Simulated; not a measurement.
**H_i (antibonding, by N) in GaN (F-43m), charge −1**

Aim: the structure, spin and electronic states of H_i (antibonding, by N) in GaN (F-43m) with charge −1. The model is a cell of 54 host atoms with 1 H put in.

Main program and level: unnamed code; plane-wave PAW DFT, r2SCAN; relaxation and single points of a defect supercell at fixed charge in a uniform background.

**1. Starting point**

The cell holds 55 atoms: 27 Ga, 27 N and 1 H. Its edges and angles: a = 9.542 Å, b = 9.542 Å, c = 9.542 Å, α = 60.0°, β = 60.0°, γ = 60.0°. It derives from GaN (space group F-43m). Nearest the centre at fractional (0.461, 0.284, 0.461): H55 at 0.00 Å, N28 at 1.03 Å, Ga45 at 1.88 Å, Ga29 at 1.88 Å, Ga27 at 1.88 Å, N40 at 2.41 Å, N24 at 2.41 Å, N22 at 2.41 Å. The cell carries charge −1.

Structure file:

```xyz
55
Lattice="0.0000 6.7472 6.7472 6.7472 0.0000 6.7472 6.7472 6.7472 0.0000" Properties=species:S:1:pos:R:3 pbc="T T T"
Ga    0.0000    0.0000    0.0000
N     1.1245    1.1245    1.1245
Ga    2.2491    2.2491    0.0000
N     3.3736    3.3736    1.1245
Ga    4.4981    4.4981    0.0000
N     5.6227    5.6227    1.1245
Ga    2.2491    0.0000    2.2491
N     3.3736    1.1245    3.3736
Ga    4.4981    2.2491    2.2491
N     5.6227    3.3736    3.3736
Ga    6.7472    4.4981    2.2491
N     7.8717    5.6227    3.3736
Ga    4.4981    0.0000    4.4981
N     5.6227    1.1245    5.6227
Ga    6.7472    2.2491    4.4981
N     7.8717    3.3736    5.6227
Ga    8.9962    4.4981    4.4981
N    10.1208    5.6227    5.6227
Ga    0.0000    2.2491    2.2491
N     1.1245    3.3736    3.3736
Ga    2.2491    4.4981    2.2491
N     3.3736    5.6227    3.3736
Ga    4.4981    6.7472    2.2491
N     5.6227    7.8717    3.3736
Ga    2.2491    2.2491    4.4981
N     3.3736    3.3736    5.6227
Ga    4.4981    4.4981    4.4981
N     5.6227    5.6227    5.6227
Ga    6.7472    6.7472    4.4981
N     7.8717    7.8717    5.6227
Ga    4.4981    2.2491    6.7472
N     5.6227    3.3736    7.8717
Ga    6.7472    4.4981    6.7472
N     7.8717    5.6227    7.8717
Ga    8.9962    6.7472    6.7472
N    10.1208    7.8717    7.8717
Ga    0.0000    4.4981    4.4981
N     1.1245    5.6227    5.6227
Ga    2.2491    6.7472    4.4981
N     3.3736    7.8717    5.6227
Ga    4.4981    8.9962    4.4981
N     5.6227   10.1208    5.6227
Ga    2.2491    4.4981    6.7472
N     3.3736    5.6227    7.8717
Ga    4.4981    6.7472    6.7472
N     5.6227    7.8717    7.8717
Ga    6.7472    8.9962    6.7472
N     7.8717   10.1208    7.8717
Ga    4.4981    4.4981    8.9962
N     5.6227    5.6227   10.1208
Ga    6.7472    6.7472    8.9962
N     7.8717    7.8717   10.1208
Ga    8.9962    8.9962    8.9962
N    10.1208   10.1208   10.1208
H     5.0280    6.2173    5.0280
```

The host's dielectric constants go in as inputs: 6.01 for the electrons alone, 10.56 with the ions, computed on the host (DFPT, PBEsol, on the r2SCAN cell), and a cell off the functional's own equilibrium shifts the ionic part.

The cell's shortest repeat is 9.5 Å.

The run is spin-polarised, with the moment locked to 2 μB.

**2. Relaxation, r2SCAN**

Each atom starts 0.05 Å or so off its site in a random direction: a symmetric start keeps its symmetry, and would miss off-centre moves and Jahn–Teller distortions. Forces are taken on a 2×2×2 shifted mesh. The cell holds 1 electron more than the neutral one, with a uniform background that keeps it neutral on the whole. The moment is locked at 2 μB to get this spin state; other moments, where tried, are runs of their own.

The input, qm1_M2.relax/input.yaml:

```yaml
crystal:
  lattice:
    - [0.0, 6.7471812, 6.7471812]
    - [6.7471812, 0.0, 6.7471812]
    - [6.7471812, 6.7471812, 0.0]
  atoms:
    - { symbol: Ga, position: [0.0, 0.0, 0.0] }
    - { symbol: "N", position: [0.08333333, 0.08333333, 0.08333333] }
    - { symbol: Ga, position: [0.0, 0.0, 0.33333333] }
    - { symbol: "N", position: [0.08333333, 0.08333333, 0.41666667] }
    - { symbol: Ga, position: [0.0, 0.0, 0.66666667] }
    - { symbol: "N", position: [0.08333333, 0.08333333, 0.75] }
    - { symbol: Ga, position: [0.0, 0.33333333, 0.0] }
    - { symbol: "N", position: [0.08333333, 0.41666667, 0.08333333] }
    - { symbol: Ga, position: [0.0, 0.33333333, 0.33333333] }
    - { symbol: "N", position: [0.08333333, 0.41666667, 0.41666667] }
    - { symbol: Ga, position: [0.0, 0.33333333, 0.66666667] }
    - { symbol: "N", position: [0.08333333, 0.41666667, 0.75] }
    - { symbol: Ga, position: [0.0, 0.66666667, 0.0] }
    - { symbol: "N", position: [0.08333333, 0.75, 0.08333333] }
    - { symbol: Ga, position: [0.0, 0.66666667, 0.33333333] }
    - { symbol: "N", position: [0.08333333, 0.75, 0.41666667] }
    - { symbol: Ga, position: [0.0, 0.66666667, 0.66666667] }
    - { symbol: "N", position: [0.08333333, 0.75, 0.75] }
    - { symbol: Ga, position: [0.33333333, 0.0, 0.0] }
    - { symbol: "N", position: [0.41666667, 0.08333333, 0.08333333] }
    - { symbol: Ga, position: [0.33333333, 0.0, 0.33333333] }
    - { symbol: "N", position: [0.41666667, 0.08333333, 0.41666667] }
    - { symbol: Ga, position: [0.33333333, 0.0, 0.66666667] }
    - { symbol: "N", position: [0.41666667, 0.08333333, 0.75] }
    - { symbol: Ga, position: [0.33333333, 0.33333333, 0.0] }
    - { symbol: "N", position: [0.41666667, 0.41666667, 0.08333333] }
    - { symbol: Ga, position: [0.33333333, 0.33333333, 0.33333333] }
    - { symbol: "N", position: [0.41666667, 0.41666667, 0.41666667] }
    - { symbol: Ga, position: [0.33333333, 0.33333333, 0.66666667] }
    - { symbol: "N", position: [0.41666667, 0.41666667, 0.75] }
    - { symbol: Ga, position: [0.33333333, 0.66666667, 0.0] }
    - { symbol: "N", position: [0.41666667, 0.75, 0.08333333] }
    - { symbol: Ga, position: [0.33333333, 0.66666667, 0.33333333] }
    - { symbol: "N", position: [0.41666667, 0.75, 0.41666667] }
    - { symbol: Ga, position: [0.33333333, 0.66666667, 0.66666667] }
    - { symbol: "N", position: [0.41666667, 0.75, 0.75] }
    - { symbol: Ga, position: [0.66666667, 0.0, 0.0] }
    - { symbol: "N", position: [0.75, 0.08333333, 0.08333333] }
    - { symbol: Ga, position: [0.66666667, 0.0, 0.33333333] }
    - { symbol: "N", position: [0.75, 0.08333333, 0.41666667] }
    - { symbol: Ga, position: [0.66666667, 0.0, 0.66666667] }
    - { symbol: "N", position: [0.75, 0.08333333, 0.75] }
    - { symbol: Ga, position: [0.66666667, 0.33333333, 0.0] }
    - { symbol: "N", position: [0.75, 0.41666667, 0.08333333] }
    - { symbol: Ga, position: [0.66666667, 0.33333333, 0.33333333] }
    - { symbol: "N", position: [0.75, 0.41666667, 0.41666667] }
    - { symbol: Ga, position: [0.66666667, 0.33333333, 0.66666667] }
    - { symbol: "N", position: [0.75, 0.41666667, 0.75] }
    - { symbol: Ga, position: [0.66666667, 0.66666667, 0.0] }
    - { symbol: "N", position: [0.75, 0.75, 0.08333333] }
    - { symbol: Ga, position: [0.66666667, 0.66666667, 0.33333333] }
    - { symbol: "N", position: [0.75, 0.75, 0.41666667] }
    - { symbol: Ga, position: [0.66666667, 0.66666667, 0.66666667] }
    - { symbol: "N", position: [0.75, 0.75, 0.75] }
    - { symbol: H, position: [0.460735, 0.284462, 0.460735] }
  host:
    repeats: [3, 3, 3]
    atoms:
      - { symbol: Ga, position: [0.0, 0.0, 0.0] }
      - { symbol: "N", position: [0.25, 0.25, 0.25] }
total_charge: -1
basis:
  ecutwfc: 500
  xc_grid: 2
hamiltonian:
  xc: r2scan
kpoints:
  mp_grid: { grid: [2, 2, 2], shift: [0.5, 0.5, 0.5] }
magnetization:
  spin_polarized: true
  initial_magnetization: 2
  spin_locking: { lock_magnetization: hard }
scf:
  occupations: { method: fixed }
  max_iter: 80
output:
  forces: true
  charged_corrections:
    epsilon: 6.01
    static_epsilon: 10.56
    defect_position: [0.460735, 0.284462, 0.460735]
relax:
  f_tol: 0.02
  max_steps: 80
  random_displacement: { amplitude: 0.05, seed: 89 }
checkpoint:
  write: "../qm1_M2.relax.run"
  compress: false
  write_wavefunctions: true
  write_every: 100000
```

Started as:

```sh
$ dft run input.yaml --threads 4 --pin off --max-ram 7536MiB --backend cpu --events-out ev --progress --plain --runs-dir out
```

Numbers of over 12 decimals in the logs are rounded to 6 here.

Output:

```text
[... repeated set-up lines and file paths are left out, and long positions are rounded to six places ...]
Warning: This run holds its total moment fixed (magnetization.spin_locking.lock_magnetization: hard) and mixes its density by anderson or broyden (scf.mixing.algorithm, typed or taken by auto). [...]
Engine: dft, aarch64-unknown-linux-gnu
Pseudopotentials: kind: paw
Pseudopotential: Ga, paw, valence charge 13, recommended cutoff 500 eV (meta_gga), Ga.paw
Pseudopotential: N, paw, valence charge 5, recommended cutoff 500 eV (meta_gga), N.paw
Pseudopotential: H, paw, valence charge 1, recommended cutoff 500 eV (meta_gga), H.paw
Functional definition: r2SCAN
  parameter k0 = 0.174
  parameter k1 = 0.065
  parameter a1 = 4.9479
  exchange = r2scan_x(k0 = k0, k1 = k1, a1 = a1)
  correlation = r2scan_c
Crystal: 55 atoms, lattice volume = 614.323 Å³
Basis set: ecut = 500 eV, 15593 PW (Γ), exchange–correlation on 144×144×144 points (8 copies of the dense FFT grid, shifted against one another)
Bands: 300, of which v1, the nominal top of the filled ones, is band 244 counted from 1 (243 counted from 0)
Symmetry: 1 space group operations
k-points: 4 of 8 (time reversal used)
Non-local potential: Ga, projectors of the file, l = 0: 2, l = 1: 2, l = 2: 3, l = 3: 1
Non-local potential: N, projectors of the file, l = 0: 2, l = 1: 2, l = 2: 1
Non-local potential: H, projectors of the file, l = 0: 2, l = 1: 1
PAW form: soft (Blöchl's): semilocal exchange-correlation on the pseudo side does not see the compensation charge
PAW frozen core: Ga, regenerated for the run's functional (the file was generated under x = pbe(κ = 0.804, μ = 0.219515), c = pbe(β = 0.066725))
PAW frozen core: N, regenerated for the run's functional (the file was generated under x = pbe(κ = 0.804, μ = 0.219515), c = pbe(β = 0.066725))
PAW one-centre angular grid: Ga, 590 points (default); XC on 160 Gauss nodes
PAW one-centre angular grid: N, 302 points (default); XC on 160 Gauss nodes
PAW one-centre angular grid: H, 302 points (default); XC on 160 Gauss nodes
Initial density: superposition of atomic densities (chi_scale 0.1, normalization cell, long waves kept (reshape's long-wave potential 0.03 eV rms))
Starting moments: Σ|m| = 2 μB on 55 of 55 sites
Initial wavefunctions: pseudopotential atomic-orbital guess
Functional: x = r2scan, c = r2scan; τ floored in thin density (d = 2e-4 eV/Å³)
SCF iter   1: F=—  HF=-112770.589970 eV  |F-HF|=—  |Δ(HF+E_count)|=         —  Δρ=5.32e-2 (↑4.99e-2 ↓5.32e-2)  dr2=6.33e1  dr2_τ=2.15e0  dr2_m=9.85e-2  M=2.000 μB ∫|m|=2.058 μB  β_m=1.20  ethr=3.10e-3  ⟨swp⟩=4.2  Hψ=6897  notcnv=0  defer=404
preconditioner: auto → Resta (q_TF=auto, 2.626 Å⁻¹)  ε∞=4.4  [insulator: Δε(μ)=0.207 eV  Ē_g=17.821 eV  n_scr=168 (ndim 8)  ℏωp=33.1 eV  f_vac=0.000  ε∞_Penn≈4.4]
spin=Collinear: Resta preconditioning applied to the charge; magnetization (m = ρ↑ − ρ↓) channel mixes plain (no charge-response kernel on spin).
SCF iter   2: F=—  HF=-112760.560310 eV  |F-HF|=—  |Δ(HF+E_count)|=    1.00e1  Δρ=3.18e-2 (↑3.18e-2 ↓3.09e-2)  dr2=2.12e1  dr2_τ=1.14e-1  dr2_m=4.21e-3  M=2.000 μB ∫|m|=2.107 μB  β_m=1.20  ethr=3.10e-3  ⟨swp⟩=2.1  Hψ=4385  notcnv=0  defer=418  κ⁻¹=1.0e0(r=1)
SCF iter   3: F=—  HF=-112759.026424 eV  |F-HF|=—  |Δ(HF+E_count)|=    1.53e0  Δρ=1.54e-2 (↑1.51e-2 ↓1.54e-2)  dr2=3.18e0  dr2_τ=2.35e-2  dr2_m=5.87e-3  M=2.000 μB ∫|m|=2.066 μB  β_m=1.20  ethr=3.10e-3  ⟨swp⟩=2.0  Hψ=3967  notcnv=0  defer=419  κ⁻¹=8.1e-2(r=2)
SCF iter   4: F=—  HF=-112759.198753 eV  |F-HF|=—  |Δ(HF+E_count)|=   1.72e-1  Δρ=9.46e-3 (↑9.46e-3 ↓9.25e-3)  dr2=1.11e0  dr2_τ=1.24e-2  dr2_m=3.82e-4  M=2.000 μB ∫|m|=2.048 μB  β_m=1.20  ethr=6.51e-4  ⟨swp⟩=2.0  Hψ=2646  notcnv=0  defer=426  κ⁻¹=8.6e-3(r=3)
SCF iter   5: F=—  HF=-112759.240446 eV  |F-HF|=—  |Δ(HF+E_count)|=   4.17e-2  Δρ=1.93e-3 (↑1.93e-3 ↓1.70e-3)  dr2=4.05e-2  dr2_τ=7.23e-4  dr2_m=1.31e-3  M=2.000 μB ∫|m|=2.053 μB  β_m=1.20  ethr=2.28e-4  ⟨swp⟩=2.0  Hψ=3318  notcnv=0  defer=430  κ⁻¹=5.5e-4(r=4)
SCF iter   6: F=—  HF=-112759.255968 eV  |F-HF|=—  |Δ(HF+E_count)|=   1.55e-2  Δρ=1.38e-3 (↑1.22e-3 ↓1.38e-3)  dr2=1.95e-2  dr2_τ=1.73e-4  dr2_m=1.11e-4  M=2.000 μB ∫|m|=2.059 μB  β_m=1.20  ethr=8.31e-6  ⟨swp⟩=2.1  Hψ=3966  notcnv=0  defer=432  κ⁻¹=1.8e-4(r=5)
SCF iter   7: F=—  HF=-112759.265478 eV  |F-HF|=—  |Δ(HF+E_count)|=   9.51e-3  Δρ=5.61e-4 (↑5.61e-4 ↓4.88e-4)  dr2=3.07e-3  dr2_τ=4.13e-5  dr2_m=1.13e-4  M=2.000 μB ∫|m|=2.060 μB  β_m=1.20  ethr=4.00e-6  ⟨swp⟩=2.0  Hψ=3964  notcnv=0  defer=432  κ⁻¹=5.3e-5(r=6)
SCF iter   8: F=—  HF=-112759.267165 eV  |F-HF|=—  |Δ(HF+E_count)|=   1.69e-3  Δρ=1.41e-4 (↑1.41e-4 ↓1.41e-4)  dr2=2.43e-4  dr2_τ=3.23e-6  dr2_m=7.89e-6  M=2.000 μB ∫|m|=2.058 μB  β_m=1.20  ethr=6.29e-7  ⟨swp⟩=2.0  Hψ=4368  notcnv=0  defer=432  κ⁻¹=8.7e-6(r=7)
SCF iter   9: F=—  HF=-112759.267261 eV  |F-HF|=—  |Δ(HF+E_count)|=   9.56e-5  Δρ=8.30e-5 (↑8.07e-5 ↓8.30e-5)  dr2=8.26e-5  dr2_τ=1.22e-6  dr2_m=2.94e-7  M=2.000 μB ∫|m|=2.058 μB  β_m=1.20  ethr=4.97e-8  ⟨swp⟩=2.0  Hψ=3946  notcnv=0  defer=432  κ⁻¹=1.3e-6(r=8)
[...]
relax step   9: F+E_penalty+E_count = -112761.55387340 eV  Δ(F+E_penalty+E_count) = -2.277e-2 eV  max|allowed force component| = 4.428e-2 eV/Å  Δτ_max = 0.0283 Å  (5 SCF iters, dr2 threshold 4.33e-5 eV, accepted)
[...]
relax step  10: F+E_penalty+E_count = -112761.55444582 eV  Δ(F+E_penalty+E_count) = -5.724e-4 eV  max|allowed force component| = 1.809e-2 eV/Å  Δτ_max = 0.0051 Å  (8 SCF iters, accepted)
NSCF: frozen V_eff on 4 k-points
the band table was solved once a step of the walk had ended and its energy, with any forces and stress, was formed, with the checks that follow a solve (9463 applications of the Hamiltonian). They found nothing against the state; [...]
iter 1 solved again at ethr=4.30e-12 eV; its pass at ethr=3.10e-3 eV (dr2=2.10e-8 eV) is discarded
SCF iter   1: F=—  HF=-112761.554446 eV  |F-HF|=—  |Δ(HF+E_count)|=         —  Δρ=1.08e-6 (↑1.05e-6 ↓1.08e-6)  dr2=2.10e-8  dr2_τ=1.38e-10  dr2_m=1.98e-10  M=2.000 μB ∫|m|=2.141 μB  β_m=1.20  ethr=4.30e-12  ⟨swp⟩=1.4  Hψ=7353  notcnv=0
SCF iter   2: F=-112761.554446 eV  HF=-112761.554446 eV  |F-HF|=1.64e-8  |Δ(HF+E_count)|=   1.76e-8  Δρ=8.03e-7 (↑7.84e-7 ↓8.03e-7)  dr2=1.19e-8  dr2_τ=6.97e-11  dr2_m=1.82e-11  M=2.000 μB ∫|m|=2.141 μB  ethr=4.30e-12  ⟨swp⟩=2.5  Hψ=4389  notcnv=0
SCF 11 converged in 2 iterations: F = -112761.554446 eV  dr2 = 1.19e-8
NSCF: frozen V_eff on 4 k-points
the band table was solved once a step of the walk had ended and its energy, with any forces and stress, was formed, with the checks that follow a solve (7200 applications of the Hamiltonian). They found nothing against the state; [...]
SCF converged after 2 iterations
Stability not checked: this state was not tested for a lower state beside it, because the mixer in use, unlike msr1, does not test its closes by its own steps (another_mixer; see scf.mixing.algorithm and scf.lower_state_search)
Magnetization: 2.0000 μB (245.0000 up, 243.0000 down)
Absolute magnetization: 2.0935 μB (∫|ρ↑−ρ↓|, with the PAW one-centre terms)
Spin contamination: 0.0044 ħ² per cell (⟨S²⟩ above its minimum at these occupations)
Per-site moments (μB) at R_I (Å): [(0.00324237, 0.802732), (0.022272, 0.801055), (0.00587606, 0.791771), [... 52 left out ...]
Free energy (F): -112761.554446 eV
Harris-Foulkes:  -112761.554446 eV  (|F-HF|=1.64e-8)
Internal energy: -112761.554446 eV  (E = F + TS)
E sigma→0 (E₀):  -112761.554446 eV
Fermi energy:    12.811000 (↑ 13.346433, ↓ 9.424078) eV
--- Per-component energies (eV) ---
  E_band       = -383.818333
  E_kinetic    = 6717.530418
  E_local      = -52640.838740  (includes V_loc(G=0)·N_el)
  E_nonlocal   = 12864.898485
  E_hartree    = 24285.412964
  E_xc         = -3314.534267
  E_vxc        = -3916.852084  (∫ρ·V_xc dr)
  E_paw        = -57697.456371  (= ΣΔE_a)
  E_vpaw       = -12193.935025  (= ΣTr[D̂ρ^β])
  E_aug_tail   = -0.001101  (compensation charges beyond the density's cutoff)
  E_vtau       = 214.554072  (kinetic-family band-sum trace: ∫τ·v_τ [+ j·A + Jᵃ·Aᵃ] dr)
  E_ewald      = -42958.134704
  E_core_change = -18.431130  (= ΣΔE_core)
  E_smearing   = -0.000000  (= −TS)
  E_closure    = 0.000000  (closes the sum)
  E_deformation_potential = -18.118903  (in the stress; not in F)
  Σ components = -112761.554446   (vs F -112761.554446, Δ=0.00e0)
--- Forces (eV/Å), atoms counted from 1 ---
  atom   1  Ga    -0.00053877     0.00273852     0.00294747
  atom   2  N      0.00028851    -0.00179571     0.00042100
  [... 19 atoms left out ...]
  atom  22  N      0.00338828     0.00254541     0.00485526
  [... 1 atom left out ...]
  atom  24  N     -0.01814220     0.00046752     0.00220080
  [... 2 atoms left out ...]
  atom  27  Ga     0.00776056     0.00944773     0.00353844
  atom  28  N      0.00142837     0.00367566    -0.01249734
  atom  29  Ga     0.01222249    -0.01064606     0.00305489
  [... 9 atoms left out ...]
  atom  39  Ga     0.00609495     0.00419924    -0.00132296
  atom  40  N     -0.00496452     0.00212664    -0.00311790
  atom  41  Ga    -0.00255611    -0.00334658     0.00735702
  [... 3 atoms left out ...]
  atom  45  Ga     0.01313596    -0.00323793     0.00441131
  [... 9 atoms left out ...]
  atom  55  H     -0.01184492    -0.01106920    -0.00312444
  max |Σ_I F_I| component: 3.15e-3 eV/Å
--- Charged-cell corrections in eV (Makov–Payne, q = -1.000 e, ε = 10.560) ---
  F (periodic)     = -112761.554446  (uncorrected; the corrections below are reported, never added to it)
  E_corr1          = +0.231650  (monopole, q²α_M/2εL)
  F Makov-Payne    = -112761.322796  (F + E_corr1; no measured alignment; for a localised charge, not one spread in a band: unchecked)
  no potential alignment in this run, which stands beside a crystal: run the host's input off dft write-host-input, and read the two finished runs by dft place-levels (neither reads a slab, a wire or a sheet, whose cell leaves a vacuum)
--- Band table (eV; the first three rows and the last of 8) ---
  k-point 0 ↑: bands = ["-7.9202", "-7.1568", "-6.7621", "-6.6097", [... 292 left out ...] "19.6877", "19.7592", "19.8211", "19.9646"]
  k-point 1 ↑: bands = ["-7.9027", "-7.0361", "-6.8797", "-6.7333", [... 292 left out ...] "19.1747", "19.3542", "19.4980", "19.6043"]
  [... further k-points left out ...]
--- Relaxed structure (10 steps of the walk, 9 accepted, 0 SCFs on fresh bases) ---
  F+E_penalty+E_count = -112761.55444582 eV   max|allowed force component| = 1.809e-2 eV/Å
  atoms:
    - { symbol: Ga, position: [-0.000738, 0.002794, -0.000413] }
    - { symbol: N, position: [0.082024, 0.086962, 0.082435] }
    [... 19 atoms left out ...]
    - { symbol: N, position: [0.416084, 0.079801, 0.416418] }
    [... 1 atom left out ...]
    - { symbol: N, position: [0.415911, 0.080129, 0.755028] }
    [... 2 atoms left out ...]
    - { symbol: Ga, position: [0.328154, 0.331823, 0.328342] }
    - { symbol: N, position: [0.443250, 0.336706, 0.443379] }
    - { symbol: Ga, position: [0.328201, 0.332422, 0.678244] }
    [... 9 atoms left out ...]
    - { symbol: Ga, position: [0.668049, -0.001451, 0.332506] }
    - { symbol: N, position: [0.754547, 0.079998, 0.416395] }
    - { symbol: Ga, position: [0.667783, -0.001371, 0.668288] }
    [... 3 atoms left out ...]
    - { symbol: Ga, position: [0.678123, 0.332301, 0.328362] }
    [... 9 atoms left out ...]
    - { symbol: H, position: [0.486827, 0.206031, 0.487257] }
```

Wall time 23 min (4 threads of Arm Neoverse V1, shared host); peak memory 6.1 GiB; 87 min of CPU time.

The steps of the relaxation:

```csv
step,energy less that of the first step (eV),largest force component (eV/Å)
1,0.0000,3.2626
2,-1.3795,1.0061
3,-1.8444,0.3185
4,-1.9490,0.5442
5,-2.1020,0.8345
6,-2.2219,0.5661
7,-2.1307,0.8230
8,-2.2637,0.3432
9,-2.2865,0.0443
10,-2.2871,0.0181
```

Relaxation step 7 was tried and not accepted.

The atoms that moved most (Å, from the sites as typed, ahead of the random displacement, the mean shift of all atoms taken out):

```csv
atom,dx,dy,dz,length
N28,-0.357,0.353,-0.356,0.616
H55,-0.348,0.349,-0.349,0.604
Ga27,-0.042,-0.075,-0.041,0.095
Ga45,-0.039,0.037,0.074,0.092
Ga29,0.074,0.037,-0.037,0.091
Ga33,0.040,-0.033,0.039,0.065
N34,0.043,-0.011,0.043,0.062
N16,0.038,-0.040,0.014,0.056
```

The largest force component ends at 0.0181 eV/Å, within the tolerance of 0.02 eV/Å. The energy fell by 2.29 eV, counted from the randomly displaced start.

Neighbours of H55 at the end:

```csv
atom,distance (Å)
N28,1.018
N40,2.108
N24,2.108
N22,2.109
Ga29,2.163
Ga45,2.165
Ga27,2.166
Ga41,2.455
Ga23,2.455
Ga39,2.457
```

(Continued in part 2 of 2.)

[Logs are printed without paths, hosts, clocks, repeated set-up lines and the standing remarks that a program may print on its own settings, such as how far it seeks lower states.]

[Hosts, paths, dates, database ids (printed as entryN), source tags and the programs' standing remarks are cut or masked in the printed files.]

[A defect's name tells the site on which it was built; relaxed atoms can leave that site.]

[For some hosts the program warned that the k-mesh of the response run may be too coarse for force constants and the static dielectric constant; such warnings are not shown here.]
